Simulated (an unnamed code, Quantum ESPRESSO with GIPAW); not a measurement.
## Shieldings and field gradients in ScF3

The task is to compute the NMR parameters of ScF3 site by site.

**The experiment.** The 19F shift is -36 ppm against CFCl3, in “NMR parameters in alkali, alkaline earth and rare earth fluorides from first principle calculations” (2011; arXiv:1105.1645).

Program: Quantum ESPRESSO with GIPAW 8.0dev (patched build). Level of theory: DFT, PBE, plane-wave PAW (pslibrary 1.0.0 recipes), scalar-relativistic, GIPAW; a patched development version of the program. Results are calculated unless marked as measured.

This is a report of a sequence of runs, with most program output left out.

## 1. The starting structure

Symmetry: Pm-3m, No. 221, cubic system. Conventional cell: a = 4.012 Å, b = 4.012 Å, c = 4.012 Å, α = 90.00°, β = 90.00°, γ = 90.00°. Sc has 6 F at 2.01 Å nearest. Nearest to F lie 2 Sc at 2.01 Å. Farther neighbours and most contacts between anions are not listed.

Structure file:

```cif
data_structure
_symmetry_space_group_name_H-M 'P 1'
_symmetry_Int_Tables_number 1
_cell_length_a 4.0125
_cell_length_b 4.0125
_cell_length_c 4.0125
_cell_angle_alpha 90.000
_cell_angle_beta 90.000
_cell_angle_gamma 90.000
_cell_volume 64.60
loop_
_atom_site_label
_atom_site_type_symbol
_atom_site_fract_x
_atom_site_fract_y
_atom_site_fract_z
_atom_site_occupancy
Sc1 Sc 0.00000 0.00000 0.00000 1
F2 F 0.00000 0.00000 0.50000 1
F3 F 0.00000 0.50000 0.00000 1
F4 F 0.50000 0.00000 0.00000 1
```

The cell is an entry of the Crystallography Open Database.

## 2. The SCF step

The shielding is a linear response of the occupied states, which this run provides. It is converged far beyond what an energy needs, since the response uses the wavefunctions themselves. No empty states are asked for: the response is solved without them. The mesh has a spacing of 0.40 Å⁻¹ at most. The PAW files were made with ld1.x from the pslibrary 1.0.0 recipes, with GIPAW reconstruction switched on.

Input file scf.in:

```
&control
  calculation = 'scf'
  prefix = 'x'
  outdir = './tmp/'
  pseudo_dir = './'
/
&system
  ibrav = 0
  nat = 4
  ntyp = 2
  ecutwfc = 60
  ecutrho = 410
  nbnd = 16
/
&electrons
  conv_thr = 1.0d-10
  mixing_beta = 0.7
  electron_maxstep = 100
/
ATOMIC_SPECIES
  Sc 44.956 Sc.pbe-spn-kjpaw_psl.1.0.0-gipaw.UPF
  F 18.998 F.pbe-n-kjpaw_psl.1.0.0-gipaw.UPF
CELL_PARAMETERS angstrom
  4.01245000 0.00000000 0.00000000
  0.00000000 4.01245000 0.00000000
  0.00000000 0.00000000 4.01245000
ATOMIC_POSITIONS crystal
  Sc 0.00000000 0.00000000 0.00000000
  F 0.00000000 0.00000000 0.50000000
  F 0.00000000 0.50000000 0.00000000
  F 0.50000000 0.00000000 0.00000000
K_POINTS automatic
  4 4 4 1 1 1
```

Run with:

```console
mpirun -np 2 pw.x -nk 2 -in scf.in > scf.out
```

Wall time 66 s (2 MPI ranks of Arm Neoverse N1, shared host); peak memory 0.35 GiB; 1.8 min of CPU time.

It converged in 32 cycles to an estimated accuracy of 4e-11 Ry, on 4 irreducible k-points.

## 3. GIPAW: job nmr

The job finds the current that a weak uniform field induces (applied as a long wave, q_gipaw) and the field that this current makes at each nucleus. On atoms with p or d valence electrons much of the paramagnetic part arises close to the nucleus, where the PAW partial waves rebuild the true states. pawproj makes the reconstruction use the PAW data sets' own projectors.

Input file nmr.in:

```
&inputgipaw
  job = 'nmr'
  prefix = 'x'
  tmp_dir = './tmp/'
  restart_mode = 'from_scratch'
  verbosity = 'low'
  q_gipaw = 0.01
  spline_ps = .true.
  conv_threshold = 1.0d-14
  use_nmr_macroscopic_shape = .false.
  pawproj(1) = .true.
  pawproj(2) = .true.
/
```

Run with:

```console
mpirun -np 2 gipaw.x -in nmr.in > nmr.out
```

Wall time 3.5 min (2 MPI ranks); peak memory 0.27 GiB.

The f-sum rule is met to 0.0091 of 30.1 (0.03 %). Converged shieldings require that this miss be small, but a small miss does not prove them.

From the symmetric part of each tensor, with principal values σ11 ≤ σ22 ≤ σ33: σ_iso is their mean, the span is σ33 − σ11 and the skew 3(σ_iso − σ22)/span. (gipaw.x prints an anisotropy in another convention.)

| site | atom no. | atoms in cell | σ_iso (ppm) | span (ppm) | skew |
| --- | --- | --- | --- | --- | --- |
| Sc | 1 | 1 | 850 | 0 | - |
| F | 2 | 3 | 91.0 | 452.5 | 1.00 |

The macroscopic shape term is switched off. For a spherical sample the valence susceptibility of this run would add about 5 ppm to every site, a rough estimate, since the susceptibility converges slowly and lacks part of the PAW terms. Differences within the crystal don't depend on it, but shieldings of different compounds can't be compared to better than a few ppm without it.

Sc sits on cubic site symmetry, where the tensor must be isotropic. An axis of order three or more runs through F, so two principal values coincide and the skew is ±1. In this run the largest span is that of F (site symmetry 4/mmm), with principal values -59.8, -59.8 and 392.7 ppm.

The quadrupolar nuclei (45Sc) sit on sites where the field gradient vanishes by symmetry, so they have no quadrupolar coupling.

## 4. NMR parameters by site

Covalently bonded atoms count as neighbours within 1.18 times the sum of their radii. Otherwise a cation's neighbours lie within 1.2 times its shortest bond (1.3 for large cations, each anion's radius taken off where they differ), and an anion's are the cations that count it.

| site | atom no. | atoms in cell | surroundings | bonds (Å) | σ_iso (ppm) |
| --- | --- | --- | --- | --- | --- |
| Sc | 1 | 1 | ScF6 | 2.006 | 850 |
| F | 2 | 3 | bound to Sc2 | 2.006 | 91.0 |

Simulated spectrum: 19F MAS at 25 kHz, 14.1 T (565.1 MHz), lines broadened by 2 ppm; the axis counts ppm from the isotropic position of F, as −Δσ; rigid lattice, with dipolar and J couplings left out. Its lines over 1.5 % of the strongest:

| offset (ppm) | area |
| --- | --- |
| 221.2 | 0.04 |
| 177.0 | 0.21 |
| 132.7 | 0.79 |
| 88.5 | 1.00 |
| 44.2 | 0.57 |
| 0.0 | 0.25 |
| -44.2 | 0.31 |
| -88.5 | 0.39 |
| -132.7 | 0.19 |
| -177.0 | 0.38 |
| -221.2 | 0.26 |
| -265.4 | 0.15 |
| -309.7 | 0.06 |
| -353.9 | 0.02 |

Spinning sidebands lie 44.2 ppm apart.

## 5. Cost against result

Each row names what was changed: another mesh tests the sampling of the zone; another cell volume at fixed fractional coordinates shows the pull of bond length; another cutoff tests the basis.

Changes of σ_iso (ppm) against the run above (PBE, cutoffs 60 and 410 Ry, mesh 4×4×4, 6.7 min). Times are CPU times of pw.x and gipaw.x together, on 2 MPI ranks of Arm Neoverse N1, shared host; on a shared host they are rough. A run is marked as doubtful where the f-sum miss passes 0.015 electrons, or that much for each three atoms in larger cells (with Tl, Pb, Hg, Bi or Sn a third of that, or a mesh spacing over 0.26 Å⁻¹), or where the susceptibility is unphysically large.

| run | CPU time | f-sum miss | Sc | F |
| --- | --- | --- | --- | --- |
| mesh 5×5×5 | 14 min | 0.0074 | +2.1 | +0.8 |
| mesh 2×2×2 (marked) | 3.7 min | 0.61 | -62.7 | -34.4 |
| volume × 1.040 | 5.7 min | 0.0078 | +5.3 | -4.2 |
| cutoffs 45 and 410 Ry (marked) | 4.3 min | 0.023 | -0.3 | -1.4 |

The largest move is -62.7 ppm, on Sc, from mesh 2×2×2.

## 6. Comparison with the measured values

Without a fitted line the measured shift still tests the calculation: for an exact theory σ + δ is one number for all compounds of a nucleus, up to the shape term, which is left out of σ and differs by some ppm between compounds.

| nucleus, site | σ_iso (ppm) | measured δ (ppm) | σ + δ (ppm) | σ + δ of other compounds, same level |
| --- | --- | --- | --- | --- |
| 19F, F | 91.0 | -36 | 55.0 | CaF2 104.0 |

## 7. Summary of results

```json
{"19F shielding without shape term": "91.0 ppm", "45Sc shielding without shape term": "850 ppm"}
```

What this shows: 19F has one site (bound to Sc2), with isotropic shielding 91.0 ppm (shape term left out). A shift needs a reference, δ = σ_ref − σ, fixed on measured compounds; for 19F of this kind at this level too few were at hand, or they scattered too widely about a line, so none is given. For 19F, σ + δ is 55.0 ppm here and 104.0 ppm in CaF2: with that reference and slope one the shift would be off by +49.0 ppm. Going to mesh 5×5×5 changes no isotropic shielding by more than 2.1 ppm, a first measure of the error left in that respect. A higher cutoff was not carried through on these files. Semilocal functionals place the empty 3d states of Sc too low, which is known to deshield neighbouring F too much. This build of gipaw.x prints that it is not audited and that its numbers are no references by themselves. It also reports spline_ps as false although the input sets it; why was not traced.

[Logs are printed without paths, hosts, clocks, repeated set-up lines and the standing remarks that a program may print on its own settings, such as how far it seeks lower states.]

[Hosts, paths, dates, database ids (printed as entryN), source tags and the programs' standing remarks are cut or masked in the printed files.]

[Where no reference line passes its bar on scatter, no shift is given, so a measured shift of this compound may stand uncompared.]
